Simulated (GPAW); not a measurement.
# Monolayer T-HfS2, strain -2 %: surface electronic structure, part 2 of 3

How far below the vacuum do the levels of monolayer T-HfS2, strain -2 % lie, and where along the normal do they sit? Spin–orbit coupling is left out of the bands unless a step names it.

GPAW 26.7.0; DFT, PBEsol, PAW datasets of GPAW, plane waves, scalar-relativistic.

So far, gap on the k-mesh (eV): step 2 (relaxation) 0.988.

### Step 3. Layer-resolved bands, DOS and potential

The main run: bands along the zone's path, the DOS and the planar potential.

run.py

```python
import json
import numpy as np
from ase import Atoms
from ase.parallel import paropen
from gpaw import GPAW, PW, FermiDirac, Mixer, MixerDif, setup_paths

setup_paths.insert(0, '.')
atoms = Atoms(['S', 'Hf', 'S'],
              cell=[[3.566871, 0.0, 0.0], [-1.783435, 3.089001, 0.0], [0.0, 0.0, 17.858806]],
              scaled_positions=[[0.333334, 0.666668, 0.581842], [0.0, 0.0, 0.5], [0.666666, 0.333332, 0.418158]],
              pbc=(True, True, True))
params = dict(mode=PW(420),
              xc='PBEsol',
              kpts={'size': (12, 12, 1), 'gamma': True},
              occupations=FermiDirac(0.02),
              nbands=-8,
              maxiter=200,
              txt='gs.txt',
              mixer=Mixer(0.05, 8, 80))
atoms.calc = calc = GPAW(**params)
atoms.get_potential_energy()
ef = calc.get_fermi_level()
nk, ns = len(calc.get_ibz_k_points()), calc.get_number_of_spins()
out = dict(free=atoms.get_potential_energy(force_consistent=True), ef=ef, nel=calc.get_number_of_electrons(), cell=atoms.cell[:], frac=atoms.get_scaled_positions(wrap=False),
           eig=[[calc.get_eigenvalues(k, s) for k in range(nk)] for s in range(ns)], forces=atoms.get_forces(apply_constraint=False))
out['v'] = calc.get_electrostatic_potential().mean(axis=(0, 1))
out['site_potential'] = calc.get_atomic_electrostatic_potentials()
dos = calc.dos(shift_fermi_level=False)
e = ef + np.arange(-30, 12, 0.05)
out['e'], out['dos'] = e - ef, dos.raw_dos(e, width=0.12)
kpts = [[0.333333, 0.333333, 0.0], [0.316667, 0.316667, 0.0], [0.3, 0.3, 0.0], [0.283333, 0.283333, 0.0], ..., [0.35, 0.3, 0.0]]  # list cut here
bands = calc.fixed_density(kpts=kpts, symmetry='off', txt='bands.txt', convergence={'bands': -2})
out['band_e'] = [[bands.get_eigenvalues(k, s) for k in range(len(kpts))] for s in range(ns)]
bands.write('bands.gpw', mode='all')
with paropen('out.json', 'w') as f:
    json.dump(out, f, default=lambda a: a.tolist())
```

Launch:

```
$ gpaw-setup -f PBEsol S > setup.log
$ gpaw-setup -f PBEsol Hf > setup.log
$ OMP_NUM_THREADS=1 mpirun -n 2 gpaw python run.py > run.log
```

Numbers of over 12 decimals in the logs are rounded to 6 here.

The log of the run:

```text
__  _  _
 | _ |_)|_||  |
 |__||  | ||/\| - 26.7.0

units:  Angstrom and eV
cores:  2
OpenMP: True

Versions:

Paths:
        _gpaw.cpython-312-x86_64-linux-gnu.so

Git-hashes:

OMP_NUM_THREADS: 1

Environment variables:
  GPAW_CPUPY:          False
  GPAW_DEBUG:          False
  GPAW_MPI_BACKEND:    cgpaw
  GPAW_MPI_OPTIONS:    None
  GPAW_NO_C_EXTENSION: False
  GPAW_NO_GPU_MPI:     False
  GPAW_TRACE:          False
  GPAW_USE_GPUS:       False

Input parameters:
  mode=PW(ecut=420.0),
  kpts=MonkhorstPack(size=(12, 12, 1), gamma=True),
  maxiter=200,
  mixer=Pulay(name='pulay', nmaxold=8, beta=0.05, weight=80, sigma=0.015, g_ss=None),
  nbands=-8,
  occupations=Occupations(name='fermi-dirac', width=0.02, fixmagmom=False),
  xc=XC(name='PBEsol')

Diagonalizing LCAO Hamiltonian
Converting LCAO to pw mode

         S

       Hf
            S

Atoms  # Å, Bohr magnetons
|   | symbol |        x |        y |         z |    initial magnetic moments |
|---|--------|----------|----------|-----------|-----------------------------|
| 0 |      S | 0.000000 | 2.059338 | 10.391003 | ( 0.0000,  0.0000,  0.0000) |
| 1 |     Hf | 0.000000 | 0.000000 |  8.929403 | ( 0.0000,  0.0000,  0.0000) |
| 2 |      S | 1.783436 | 1.029663 |  7.467803 | ( 0.0000,  0.0000,  0.0000) |

Unit cell  # Å
| periodic |         x |        y |         z |   lengths |     angles |
|----------|-----------|----------|-----------|-----------|------------|
|      yes |  3.566871 | 0.000000 |  0.000000 |  3.566871 |  90.000000 |
|      yes | -1.783435 | 3.089001 |  0.000000 |  3.566871 |  90.000000 |
|      yes |  0.000000 | 0.000000 | 17.858806 | 17.858806 | 119.999992 |

Number of symmetries: 2
Symmetry operations  # r_c * U_cc + t_c -> r_c
|   | kind |            matrix            |
|---|------|------------------------------|
| 0 |  E   |  1, 0, 0,  0, 1, 0,  0, 0, 1 |
| 1 |  i   | -1, 0, 0,  0,-1, 0,  0, 0,-1 |

BZ-sampling:
  Number of BZ points: 144
  Number of IBZ points: 74

  Monkhorst-Pack size: [12, 12, 1]
  Monkhorst-Pack shift: [0.041667, 0.041667, 0.0]

K-points  # in reciprocal-cell coordinates
|     |                                coordinates |     weight |
|-----|--------------------------------------------|------------|
|   0 | ( -0.00000000,  -0.00000000,   0.00000000) | 0.00694444 |
|   1 | ( -0.00000000,   0.08333333,   0.00000000) | 0.01388889 |
|   2 | ( -0.00000000,   0.16666667,   0.00000000) | 0.01388889 |
|   3 | ( -0.00000000,   0.25000000,   0.00000000) | 0.01388889 |
|   4 | ( -0.00000000,   0.33333333,   0.00000000) | 0.01388889 |
|   5 | ( -0.00000000,   0.41666667,   0.00000000) | 0.01388889 |
|   6 | ( -0.00000000,   0.50000000,   0.00000000) | 0.00694444 |
|   7 | (  0.08333333,  -0.41666667,   0.00000000) | 0.01388889 |
|   8 | (  0.08333333,  -0.33333333,   0.00000000) | 0.01388889 |
|   9 | (  0.08333333,  -0.25000000,   0.00000000) | 0.01388889 |
| ... |                                            |            |
|  73 | (  0.50000000,   0.50000000,   0.00000000) | 0.00694444 |

Plane wave coefficients: 3900
Cutoff: 420.0 eV

Spin-components: 1 (collinear spins)
Bands:           20
Projectors:      16
Spin-degeneracy: 2
Datatype:        complex128

  Storage: CPU
  Wave functions: 89_628_800 bytes (44_814_400 per core)
  Projectors: 103_073_120 bytes (51_536_560 per core)

Parallelization:
  kpt:    2
  domain: 1
  band:   1

Density:
  Valence electrons: 24.0
  Components: 1
  Grid points: [18 18 90]
  Charge: 0.0  # |e|

Potential:
  Grid points: [18 18 90]

species:
  S:
    name:    Sulfur
    Z:       16.0
    valence: 6
    core:    10
    charge:  0.0  # [|e|]
    compensation charges:
      type: gauss
      rc: 0.24  # [Å]
      lmax: 2
    cutoffs:
      filter: 1.77  # [Å]
      core: 1.66  # [Å]
    projectors
    | kind |    occ | energy [eV] | rcut [Å] |
    |------|--------|-------------|----------|
    |   3s |  2.000 |     -17.192 |    0.974 |
    |   3p |  4.000 |      -6.978 |    0.979 |
    |    s |        |      10.020 |    0.974 |
    |    p |        |      20.234 |    0.979 |
    |    d |        |       0.000 |    0.900 |

    Using partial waves for S as LCAO basis

  Hf:
    name:    Hafnium
    Z:       72.0
    valence: 12
    core:    60
    charge:  0.0  # [|e|]
    compensation charges:
      type: gauss
      rc: 0.41  # [Å]
      lmax: 2
    cutoffs:
      filter: 2.36  # [Å]
      core: 4.02  # [Å]
    projectors
    | kind |    occ | energy [eV] | rcut [Å] |
    |------|--------|-------------|----------|
    |   5s |  2.000 |     -66.855 |    1.397 |
    |   6s |  2.000 |      -5.120 |    1.397 |
    |   5p |  6.000 |     -35.615 |    1.307 |
    |   6p |  0.000 |      -1.375 |    1.307 |
    |   5d |  2.000 |      -2.724 |    1.334 |
    |    d |        |      24.487 |    1.334 |

    Using partial waves for Hf as LCAO basis

Reference energy: -431442.773977  # eV

eigensolver:
  PPCG
  Converge bands: occupied
  niter=2

density mixing:
  Pulay-Mixer
  Linear mixing parameters: 0.05
  Old densities: 8
  Fourier metric: weight=80, sigma=0.015

occupation numbers:
  Fermi-Dirac:
    width: 0.0200  # eV

poisson solver:
  ecut: 3360.0  # eV

xc functional:
  name: PBEsol with 2 nearest neighbor stencil

Initialization done in: 3.301 s

convergence criteria:
- Maximum [total energy] change in last 3 cyles: 0.0005 eV / valence electron
- Maximum integral of absolute [dens]ity change: 0.0001 electrons / valence electron
- Maximum integral of absolute [eigenst]ate change: 4e-08 eV^2 / valence electron
maximum number of iterations: 200

SCF iterations
|iter     |     time |      energy | eigst |  dens |
|---------|----------|-------------|-------|-------|
|iter:   1|          |  -22.233792 | -0.01 |       |
|iter:   2|          |  -22.088024 | -1.55 | -1.04 |
|iter:   3|          |  -21.553772 | -1.37 | -1.09 |
|iter:   4|          |  -21.517459 | -2.24 | -1.40 |
|iter:   5|          |  -21.501791 | -2.17 | -1.50 |
|iter:   6|          |  -21.530385 | -2.41 | -1.73 |
|iter:   7|          |  -21.504599 | -2.71 | -1.87 |
|iter:   8|          |  -21.504448 | -3.89 | -2.70 |
|iter:   9|          |  -21.504027c| -4.14 | -2.77 |
|iter:  10|          |  -21.504041c| -4.90 | -3.41 |
|iter:  11|          |  -21.504034c| -5.55 | -3.52 |
|iter:  12|          |  -21.504034c| -6.11 | -4.06c|
|iter:  13|          |  -21.504034c| -6.68 | -4.43c|
|iter:  14|          |  -21.504034c| -7.05 | -4.58c|
|iter:  15|          |  -21.504034c| -7.51c| -5.39c|

Converged in 15 steps
SCF loop duration: 57.172 s (3.811 s/step)
Energy contributions relative to reference atoms: (reference = -431442.773977)

Energy contributions:
  Kinetic:          22.658020
  Coulomb:         -24.797263
  Zero:             -0.341256
  External:          0.000000
  Xc:              -19.023535
  Entropy:          -0.000000
  Spinorbit:         0.000000
  ----------------------------
  Free energy:     -21.504034
  Extrapolated:    -21.504034

dipole moment: (-6.483856, -11.230365, -0.000071)  # |e|*Ang

Fermi level: -1.827
Eigenvalues  # (at kpt = [-0.000, -0.000, 0.000])
| band index |      eig [eV] | occ [0-2] |
|------------|---------------|-----------|
|          0 |       -64.093 |     2.000 |
|        ... |               |           |
|          4 |       -15.420 |     2.000 |
|          5 |       -13.972 |     2.000 |
|          6 |        -6.723 |     2.000 |
|          7 |        -5.031 |     2.000 |
|          8 |        -5.031 |     2.000 |
|          9 |        -3.448 |     2.000 |
|         10 |        -2.355 |     2.000 |
|         11 |        -2.355 |     2.000 |
|         12 |        -0.401 |     0.000 |
|         13 |        -0.401 |     0.000 |
|         14 |         0.257 |     0.000 |
|         15 |         2.966 |     0.000 |
|         16 |         3.326 |     0.000 |
|         17 |         3.326 |     0.000 |
|         18 |         3.544 |     0.000 |
|         19 |         4.058 |     0.000 |

Gap: 0.998 eV
Transition (v -> c):
  (s=0, k=0, n=11, [-0.00, -0.00, 0.00]) -> (s=0, k=73, n=12, [0.50, 0.50, 0.00])
Direct/indirect transitions are different
Direct gap: 1.954 eV
Transition at: (s=0, k=0, n=11, [-0.00, -0.00, 0.00])

Forces  # eV/Ang
|        x |        y |        z |
|----------|----------|----------|
|  0.00000 | -0.00000 |  0.01673 |  # S    0
|  0.00000 |  0.00000 |  0.00000 |  # Hf   1
| -0.00000 |  0.00000 | -0.01673 |  # S    2

Force computation time: 0.234  # s

timing:  # [seconds]
  Total:  100.689  # ━━━━━━━━━━━━━━━━━━━━━━━━━━━━━━━━━━━━━━━━━━━━━━━━━━━━━━━━
  Init:     2.844  # ━╸
  SCF:     57.172  # ━━━━━━━━━━━━━━━━━━━━━━━━━━━━━━━━
  Forces:   0.234  #

Max RSS: 345.023  # MiB
```

Elapsed: 1.7 min, on 2 MPI ranks of Intel Xeon at 2.80GHz (Skylake/Cascade Lake), shared host; 3.3 min of CPU time.

Numbers from this step:

- free energy: -21.50 eV
- Fermi energy: -1.827 eV
- gap on the k-mesh: 0.9975 eV
- ionisation potential, upper face: 6.241 eV
- upper vacuum level less the lowest empty level (Kohn–Sham affinity): 5.244 eV
- ionisation potential, lower face: 6.241 eV

A(k,E), total over k along the path and E. Zero: valence-band maximum.

Ten even steps from '0' (0.01 eV⁻¹) to '9' (3.44 eV⁻¹), each cell a mean:
```
001344466541214444400000000000
001344200000000010001356631000
343100341000000001377532357853
643100003300000257510000000146
445654321244445541000000000034
000134577888777300000000002310
000000000001211244310000032000
000000000000000000134444400000
000000000000100000000000000000
000000000138884100000000000000
000003446992128887631000000000
002431143313331311367777742100
984124434100000041000111155579
457995434333433347646888889754
014434432455455421343233321420
874447884100000145544432234478
454442013433233433342000000144
000000000001110000002421134300
000000000000000000000023210000
000000000000000000000000000000
000000000000000000000000000000
000000000000000000000000000000
```
Columns: k along the path (Å⁻¹) from 0 to 2.78; rows upwards: E (eV) from -7.17 to 5.24.

A(k,E), top over k along the path and E. Zero: valence-band maximum.

Ten even steps from '_' (0.00 eV⁻¹) to '@' (1.14 eV⁻¹), each cell a mean:
```
____..::------++**====..::..--==------______________________
________....______________________________....______________
....________..::____________________::--::..______..::::::..
--::::__________::::__________..--==::__________________..--
....::------::..__..------------::______________________....
________..::--========--::----..____________________..::____
______________________________..::::::____________::..______
______________________________________::::--::::::__________
________________________..__________________________________
__________________..--@@@@@@==..____________________________
__________--====**%%@@::..::%%%%%%##**--..__________________
____::====....----==..::----..--....--**%%%%######==::..____
@@%%==..::====----..____________==..______........++++++##@@
--++##%%%%++------::::::::::::::--**++==++##########%%##++--
__..==------==::..::------------....--==::..::----....==..__
##**==--==**##**--..____________--==========--::::--====**##
==========::____::----::::::------::::--..____________..====
______________________......____________::--::....::--::____
____________________________________________..::::..________
____________________________________________________________
____________________________________________________________
____________________________________________________________
```
Columns: k along the path (Å⁻¹) from 0 to 2.78; rows upwards: E (eV) from -7.17 to 5.24.

A(k,E), middle over k along the path and E. Zero: valence-band maximum.

Ten even steps from '_' (0.00 eV⁻¹) to '@' (1.77 eV⁻¹), each cell a mean:
```
______::::::::----::::______::::::::::______________________
____..==++==..__________________________..==%%@@%%==..______
--++==::....----____________________::##%%##==--==##@@@@++--
**==--..________::::__________..--**++::______________..==**
======++==--::......::......::==--..____________________--==
______..::--==++****####**##**--____________________..--____
______________________..::......----::____________::..______
______________________________________::::::::::::__________
____________________________________________________________
______________________..__..________________________________
____________......::::______::::::::..______________________
______....____..______......__________..::::::::::....______
--::..____........________________________________....::::--
..::------........::::::::::::::::::::::::------------::::..
____......::......::----------::..__..::..__......____..____
--::::::::--++++--..____________::----......______......::--
............____::--::::::::::--::::::::..______________....
______________________......____________......____......____
______________________________________________....__________
____________________________________________________________
____________________________________________________________
____________________________________________________________
```
Columns: k along the path (Å⁻¹) from 0 to 2.78; rows upwards: E (eV) from -7.17 to 5.24.

(Part 2 of 3 ends here.)

[Logs are printed without paths, hosts, clocks, repeated set-up lines and the standing remarks that a program may print on its own settings, such as how far it seeks lower states.]

[Hosts, paths, dates, database ids (printed as entryN), source tags and the programs' standing remarks are cut or masked in the printed files.]

[Maps of the electrostatic potential energy from the unnamed code leave out the sawtooth potential of an applied field or a dipole correction, so their vacuum need not be flat; work functions include it.]
